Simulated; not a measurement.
## C_Si (site 1) in SiC (P6_3mc), charge 0

Aim: the structure, spin and electronic states of C_Si (site 1) in SiC (P6_3mc) with charge 0. The model is a cell of 108 host atoms with 1 Si taken out and 1 C put in.

Calculated with an electronic-structure code; plane-wave PAW DFT, r2SCAN; relaxation and single points of a defect supercell.

## 1. The starting structure

The cell holds 108 atoms: 53 Si and 55 C. Cell: a = 9.236 Å, b = 9.236 Å, c = 15.108 Å, α = 90.0°, β = 90.0°, γ = 120.0°. It derives from SiC (space group P6_3mc). Nearest the centre at fractional (0.667, 0.667, 0.500): C101 at 0.00 Å, C71 at 1.89 Å, C107 at 1.89 Å, C59 at 1.89 Å, C104 at 1.89 Å, Si77 at 3.08 Å, Si53 at 3.08 Å, Si5 at 3.08 Å.

Known beforehand: the electronic dielectric constant, (7.09, 7.09, 7.35), and the static one, (10.43, 10.43, 10.95), computed on the host (DFPT, PBEsol, on the r2SCAN cell), and a cell off the functional's own equilibrium shifts the ionic part.

The cell's shortest repeat is 9.2 Å.

## 2. Geometry, r2SCAN

Random displacements of about 0.05 Å break the site symmetry at the start, so that the relaxation can reach a distorted minimum if there is one. Forces are taken at one point at (¼, ¼, ¼).

q0.relax/input.yaml

```yaml
crystal:
  lattice:
    - [3.07866498, 0.0, 0.0]
    - [-1.53933249, 2.66620208, 0.0]
    - [0.0, 0.0, 15.1078644]
  atoms:
    - { symbol: Si, position: [0.33333333, 0.66666667, 0.8329854] }
    - { symbol: Si, position: [0.66666667, 0.33333333, 0.3329854] }
    - { symbol: Si, position: [0.66666667, 0.33333333, 0.66650102] }
    - { symbol: Si, position: [0.33333333, 0.66666667, 0.16650102] }
    - { symbol: Si, position: [0.0, 0.0, 0.49972248] }
    - { symbol: Si, position: [0.0, 0.0, 0.99972248] }
    - { symbol: C, position: [0.0, 0.0, 0.87436694] }
    - { symbol: C, position: [0.0, 0.0, 0.37436694] }
    - { symbol: C, position: [0.33333333, 0.66666667, 0.70799668] }
    - { symbol: C, position: [0.66666667, 0.33333333, 0.20799668] }
    - { symbol: C, position: [0.66666667, 0.33333333, 0.54152848] }
    - { symbol: C, position: [0.33333333, 0.66666667, 0.04152848] }
  supercell: [3, 3, 1]
  defects: [{ substitution: { at: 100, symbol: C } }]
basis:
  ecutwfc: 500
  xc_grid: 2
hamiltonian:
  xc: r2scan
  pseudopotentials: { kind: paw, paw: { folder: soft_1 } }
kpoints:
  mp_grid: { grid: [1, 1, 1], shift: [0.25, 0.25, 0.25] }
scf:
  occupations: { method: fixed }
  max_iter: 60
output:
  forces: true
  charged_corrections:
    epsilon: [7.09, 7.09, 7.35]
    static_epsilon: [10.43, 10.43, 10.95]
relax:
  f_tol: 0.02
  max_steps: 80
  random_displacement: { amplitude: 0.05, seed: 2836 }
checkpoint:
  write: "../q0.relax.run"
  compress: false
  write_wavefunctions: true
  write_every: 100000
```

Run with:

```
dft run input.yaml --threads 4 --pin off --max-ram 15073MiB --backend cpu --events-out ev --progress --plain --runs-dir out
```

Numbers of over 12 decimals in the logs are rounded to 6 here.

Log:

```text
[... repeated set-up lines and file paths are left out, and long positions are rounded to six places ...]
Engine: dft, aarch64-unknown-linux-gnu
Pseudopotentials: kind: paw
Pseudopotential: Si, paw, valence charge 4, recommended cutoff 500 eV (meta_gga), soft_1/Si.paw
Pseudopotential: C, paw, valence charge 4, recommended cutoff 500 eV (meta_gga), soft_1/C.paw
Functional definition: r2SCAN
  parameter k0 = 0.174
  parameter k1 = 0.065
  parameter a1 = 4.9479
  exchange = r2scan_x(k0 = k0, k1 = k1, a1 = a1)
  correlation = r2scan_c
Crystal: 108 atoms, lattice volume = 1116.095 Å³
Basis set: ecut = 500 eV, 28399 PW (Γ), exchange–correlation on 144×144×240 points (8 copies of the dense FFT grid, shifted against one another)
Bands: 324, of which v1, the nominal top of the filled ones, is band 216 counted from 1 (215 counted from 0)
Symmetry: 1 space group operations
k-points: 1
Non-local potential: Si, projectors of the file, l = 0: 2, l = 1: 2, l = 2: 1
Non-local potential: C, projectors of the file, l = 0: 2, l = 1: 2, l = 2: 1
PAW form: soft (Blöchl's): semilocal exchange-correlation on the pseudo side does not see the compensation charge
PAW frozen core: Si, regenerated for the run's functional (the file was generated under x = pbe(κ = 0.804, μ = 0.219515), c = pbe(β = 0.066725))
PAW frozen core: C, regenerated for the run's functional (the file was generated under x = pbe(κ = 0.804, μ = 0.219515), c = pbe(β = 0.066725))
PAW one-centre angular grid: Si, 302 points (default); XC on 160 Gauss nodes
PAW one-centre angular grid: C, 302 points (default); XC on 219 of its mesh's 2255 points in the sphere
Initial density: superposition of atomic densities (chi_scale 0.1, normalization cell, long waves kept (reshape's long-wave potential 0.27 eV rms))
Initial wavefunctions: pseudopotential atomic-orbital guess
Functional: x = r2scan, c = r2scan; τ floored in thin density (d = 2e-4 eV/Å³)
SCF iter   1: F=—  HF=-47798.533746 eV  |F-HF|=—  |Δ(HF+E_count)|=         —  Δρ=1.33e-1  dr2=2.44e2  dr2_τ=2.72e1  ethr=3.10e-3  ⟨swp⟩=5.0  Hψ=1107  notcnv=0  defer=106
preconditioner: auto → Resta (q_TF=auto, 2.329 Å⁻¹)  ε∞=3.9  [insulator: Δε(μ)=3.703 eV  Ē_g=13.620 eV  n_scr=244 (ndim 8)  ℏωp=23.1 eV  f_vac=0.000  ε∞_Penn≈3.9]
SCF iter   2: F=—  HF=-47738.346894 eV  |F-HF|=—  |Δ(HF+E_count)|=    6.02e1  Δρ=4.92e-2  dr2=2.50e1  dr2_τ=2.89e0  ethr=3.10e-3  ⟨swp⟩=3.0  Hψ=678  notcnv=0  defer=103
SCF iter   3: F=—  HF=-47739.828668 eV  |F-HF|=—  |Δ(HF+E_count)|=    1.48e0  Δρ=1.94e-2  dr2=2.90e0  dr2_τ=1.42e-1  ethr=3.10e-3  ⟨swp⟩=2.0  Hψ=427  notcnv=0  defer=104
SCF iter   4: F=—  HF=-47740.397123 eV  |F-HF|=—  |Δ(HF+E_count)|=   5.68e-1  Δρ=6.25e-3  dr2=5.97e-1  dr2_τ=7.69e-2  ethr=6.71e-4  ⟨swp⟩=3.0  Hψ=388  notcnv=0  defer=106
SCF iter   5: F=—  HF=-47740.305622 eV  |F-HF|=—  |Δ(HF+E_count)|=   9.15e-2  Δρ=1.13e-3  dr2=1.00e-2  dr2_τ=8.67e-4  ethr=1.38e-4  ⟨swp⟩=3.0  Hψ=426  notcnv=0  defer=106
SCF iter   6: F=—  HF=-47740.308292 eV  |F-HF|=—  |Δ(HF+E_count)|=   2.67e-3  Δρ=2.61e-4  dr2=8.06e-4  dr2_τ=5.05e-5  ethr=2.32e-6  ⟨swp⟩=2.0  Hψ=440  notcnv=0  defer=106
SCF iter   7: F=—  HF=-47740.308010 eV  |F-HF|=—  |Δ(HF+E_count)|=   2.81e-4  Δρ=6.63e-5  dr2=4.10e-5  dr2_τ=2.93e-6  ethr=1.87e-7  ⟨swp⟩=3.0  Hψ=540  notcnv=0  defer=106
SCF iter   8: F=-47740.308015 eV  HF=-47740.308017 eV  |F-HF|=2.30e-6  |Δ(HF+E_count)|=   7.29e-6  Δρ=1.74e-5  dr2=4.18e-6  dr2_τ=5.02e-7  ethr=2.31e-9  ⟨swp⟩=4.0  Hψ=922  notcnv=0
SCF 1 converged in 8 iterations: F = -47740.308015 eV  dr2 = 4.18e-6
  greatest PAW one-centre occupation: 0.668 electrons in one spin orbital (limit 2), on the C atom at site 34 (counted from 0), in its partial waves of l = 0
relax step   1: F+E_penalty+E_count = -47740.30801511 eV  Δ(F+E_penalty+E_count) = +0.000e0 eV  max|allowed force component| = 3.099e0 eV/Å  Δτ_max = 0.0000 Å  (8 SCF iters, dr2 threshold 1.00e-5 eV, accepted)
[... the SCF cycles and remarks between the steps are left out from here to the last step ...]
relax step   2: F+E_penalty+E_count = -47743.67211430 eV  Δ(F+E_penalty+E_count) = -3.364e0 eV  max|allowed force component| = 1.789e0 eV/Å  Δτ_max = 0.1741 Å  (6 SCF iters, dr2 threshold 1.00e-4 eV, accepted)
relax step   3: F+E_penalty+E_count = -47744.84286106 eV  Δ(F+E_penalty+E_count) = -1.171e0 eV  max|allowed force component| = 2.554e-1 eV/Å  Δτ_max = 0.1309 Å  (6 SCF iters, dr2 threshold 1.00e-4 eV, accepted)
relax step   4: F+E_penalty+E_count = -47744.85560298 eV  Δ(F+E_penalty+E_count) = -1.274e-2 eV  max|allowed force component| = 4.836e-2 eV/Å  Δτ_max = 0.0164 Å  (5 SCF iters, dr2 threshold 4.08e-6 eV, accepted)
relax step   5: F+E_penalty+E_count = -47744.85607163 eV  Δ(F+E_penalty+E_count) = -4.687e-4 eV  max|allowed force component| = 3.533e-2 eV/Å  Δτ_max = 0.0041 Å  (6 SCF iters, accepted)
SCF iter   1: F=—  HF=-47744.857040 eV  |F-HF|=—  |Δ(HF+E_count)|=         —  Δρ=1.23e-4  dr2=5.22e-4  dr2_τ=1.80e-4  ethr=1.01e-6  ⟨swp⟩=5.0  Hψ=616  notcnv=0  defer=106
SCF iter   2: F=—  HF=-47744.856966 eV  |F-HF|=—  |Δ(HF+E_count)|=   7.44e-5  Δρ=6.16e-5  dr2=5.20e-5  dr2_τ=4.83e-7  ethr=1.21e-7  ⟨swp⟩=2.0  Hψ=336  notcnv=0  defer=104
SCF iter   3: F=—  HF=-47744.856509 eV  |F-HF|=—  |Δ(HF+E_count)|=   4.57e-4  Δρ=1.71e-5  dr2=2.43e-6  dr2_τ=6.97e-8  ethr=1.20e-8  ⟨swp⟩=2.0  Hψ=383  notcnv=0  defer=103
SCF iter   4: F=—  HF=-47744.856509 eV  |F-HF|=—  |Δ(HF+E_count)|=   1.54e-7  Δρ=3.89e-6  dr2=1.98e-7  dr2_τ=1.85e-8  ethr=5.63e-10  ⟨swp⟩=2.0  Hψ=437  notcnv=0  defer=103
SCF iter   5: F=-47744.856509 eV  HF=-47744.856509 eV  |F-HF|=2.35e-9  |Δ(HF+E_count)|=   7.15e-9  Δρ=1.19e-6  dr2=1.35e-8  dr2_τ=1.61e-9  ethr=2.31e-11  ⟨swp⟩=4.0  Hψ=922  notcnv=0
SCF 6 converged in 5 iterations: F = -47744.856509 eV  dr2 = 1.35e-8
relax step   6: F+E_penalty+E_count = -47744.85650890 eV  Δ(F+E_penalty+E_count) = -4.373e-4 eV  max|allowed force component| = 2.059e-3 eV/Å  Δτ_max = 0.0012 Å  (5 SCF iters, accepted)
NSCF: frozen V_eff on 1 k-points
the band table was solved once a step of the walk had ended and its energy, with any forces and stress, was formed, with the checks that follow a solve (1736 applications of the Hamiltonian). They found nothing against the state; [...]
iter 1 solved again at ethr=3.13e-12 eV; its pass at ethr=3.10e-3 eV (dr2=1.35e-8 eV) is discarded
SCF iter   1: F=—  HF=-47744.856509 eV  |F-HF|=—  |Δ(HF+E_count)|=         —  Δρ=1.19e-6  dr2=1.35e-8  dr2_τ=1.61e-9  ethr=3.13e-12  ⟨swp⟩=1.0  Hψ=900  notcnv=0
SCF iter   2: F=-47744.856509 eV  HF=-47744.856509 eV  |F-HF|=2.17e-9  |Δ(HF+E_count)|=   2.98e-9  Δρ=6.73e-7  dr2=3.92e-9  dr2_τ=1.33e-10  ethr=3.13e-12  ⟨swp⟩=3.0  Hψ=706  notcnv=0
SCF 7 converged in 2 iterations: F = -47744.856509 eV  dr2 = 3.92e-9
NSCF: frozen V_eff on 1 k-points
the band table was solved once a step of the walk had ended and its energy, with any forces and stress, was formed, with the checks that follow a solve (1046 applications of the Hamiltonian). They found nothing against the state; [...]
SCF converged after 2 iterations
Free energy (F): -47744.856509 eV
Harris-Foulkes:  -47744.856509 eV  (|F-HF|=2.17e-9)
Internal energy: -47744.856509 eV  (E = F + TS)
E sigma→0 (E₀):  -47744.856509 eV
Fermi energy:    9.065034 eV
--- Per-component energies (eV) ---
  E_band       = 1331.030169
  E_kinetic    = 7222.402057
  E_local      = -5229.266764  (includes V_loc(G=0)·N_el)
  E_nonlocal   = 2376.938279
  E_hartree    = 1765.763545
  E_xc         = -5460.691181
  E_vxc        = -6359.766510  (∫ρ·V_xc dr)
  E_paw        = -33054.616987  (= ΣΔE_a)
  E_vpaw       = -507.535512  (= ΣTr[D̂ρ^β])
  E_aug_tail   = 0.000793  (compensation charges beyond the density's cutoff)
  E_vtau       = 296.730731  (kinetic-family band-sum trace: ∫τ·v_τ [+ j·A + Jᵃ·Aᵃ] dr)
  E_ewald      = -15359.972732
  E_core_change = -5.413518  (= ΣΔE_core)
  E_smearing   = -0.000000  (= −TS)
  E_closure    = 0.000000  (closes the sum)
  Σ components = -47744.856509   (vs F -47744.856509, Δ=0.00e0)
--- Forces (eV/Å), atoms counted from 1 ---
  atom   1  Si     0.00010471     0.00002419    -0.00098225
  atom   2  Si    -0.00002482     0.00026780    -0.00019116
  [... 2 atoms left out ...]
  atom   5  Si     0.00039922    -0.00078351     0.00015645
  [... 47 atoms left out ...]
  atom  53  Si     0.00042289    -0.00078689    -0.00025684
  [... 5 atoms left out ...]
  atom  59  C     -0.00071255    -0.00081070    -0.00136747
  [... 5 atoms left out ...]
  atom  65  Si    -0.00018091    -0.00080521    -0.00065669
  [... 5 atoms left out ...]
  atom  71  C      0.00046241    -0.00000110    -0.00119138
  [... 5 atoms left out ...]
  atom  77  Si     0.00017756    -0.00101880    -0.00023425
  [... 11 atoms left out ...]
  atom  89  Si    -0.00060833     0.00037496    -0.00037655
  [... 11 atoms left out ...]
  atom 101  C      0.00098601    -0.00021520     0.00152484
  [... 2 atoms left out ...]
  atom 104  C     -0.00065729    -0.00016986     0.00008255
  [... 2 atoms left out ...]
  atom 107  C      0.00020732     0.00125693    -0.00114961
  [... 1 atom left out ...]
  max |Σ_I F_I| component: 5.78e-2 eV/Å
--- Band table (eV) ---
  k-point 0: bands = ["-6.6639", "-6.3371", "-6.1119", "-5.9901", [... 316 left out ...] "17.9749", "17.9955", "18.0258", "18.0617"]
--- Relaxed structure (6 steps of the walk, 6 accepted, 0 SCFs on fresh bases) ---
  F+E_penalty+E_count = -47744.85650890 eV   max|allowed force component| = 2.059e-3 eV/Å
  atoms:
    - { symbol: Si, position: [0.111166, 0.221483, 0.832985] }
    - { symbol: Si, position: [0.221227, 0.111443, 0.333387] }
    [... 2 atoms left out ...]
    - { symbol: Si, position: [-0.005511, -0.002626, 0.499195] }
    [... 47 atoms left out ...]
    - { symbol: Si, position: [0.335351, 0.338237, 0.499198] }
    [... 5 atoms left out ...]
    - { symbol: C, position: [0.566715, 0.467478, 0.537382] }
    [... 5 atoms left out ...]
    - { symbol: Si, position: [0.335328, 0.664857, 0.499173] }
    [... 5 atoms left out ...]
    - { symbol: C, position: [0.566218, 0.766518, 0.537339] }
    [... 5 atoms left out ...]
    - { symbol: Si, position: [0.667873, -0.002588, 0.499171] }
    [... 11 atoms left out ...]
    - { symbol: Si, position: [0.668039, 0.338518, 0.499166] }
    [... 11 atoms left out ...]
    - { symbol: C, position: [0.665781, 0.666959, 0.499946] }
    [... 2 atoms left out ...]
    - { symbol: C, position: [0.665606, 0.667104, 0.387900] }
    [... 2 atoms left out ...]
    - { symbol: C, position: [0.865274, 0.766048, 0.537373] }
    [... 1 atom left out ...]
```

Run time: 3 min. Hardware: 4 threads of Arm Neoverse V2, shared host; peak memory 3 GiB.

Relaxation path:

```
step  energy less that of the first step (eV)  largest force component (eV/Å)
   1                                   0.0000                          3.0989
   2                                  -3.3641                          1.7886
   3                                  -4.5348                          0.2554
   4                                  -4.5476                          0.0484
   5                                  -4.5481                          0.0353
   6                                  -4.5485                          0.0021
```

The atoms that moved most (Å, from the sites as typed, ahead of the random displacement, the mean shift of all atoms taken out):

```csv
atom,dx,dy,dz,length
C104,-0.009,0.005,0.203,0.203
C59,0.000,0.186,-0.065,0.197
C107,-0.161,-0.092,-0.065,0.196
C71,0.153,-0.088,-0.065,0.188
Si98,-0.021,-0.005,0.054,0.058
Si50,-0.006,0.020,0.054,0.058
Si62,0.008,-0.005,0.054,0.055
Si99,-0.032,-0.020,-0.036,0.052
```

The largest force component ends at 0.0021 eV/Å, within the tolerance of 0.02 eV/Å. The energy fell by 4.55 eV, counted from the randomly displaced start.

Neighbours of C101 at the end:

```
atom  distance (Å)
 C71         1.690
C104         1.693
 C59         1.693
C107         1.693
Si63         3.027
Si62         3.030
Si98         3.030
Si50         3.031
Si99         3.034
Si51         3.034
Si65         3.042
Si77         3.042
 Si5         3.044
Si29         3.044
Si89         3.044
Si53         3.044
```

Among the atoms that came to bonding distance: C59–C101 1.69 Å (from 1.89); C71–C101 1.69 Å (from 1.89); C104–C101 1.69 Å (from 1.89).

[end of part 1 of 2]

[Logs are printed without paths, hosts, clocks, repeated set-up lines and the standing remarks that a program may print on its own settings, such as how far it seeks lower states.]

[Hosts, paths, dates, database ids (printed as entryN), source tags and the programs' standing remarks are cut or masked in the printed files.]

[A defect's name tells the site on which it was built; relaxed atoms can leave that site.]

[For some hosts the program warned that the k-mesh of the response run may be too coarse for force constants and the static dielectric constant; such warnings are not shown here.]
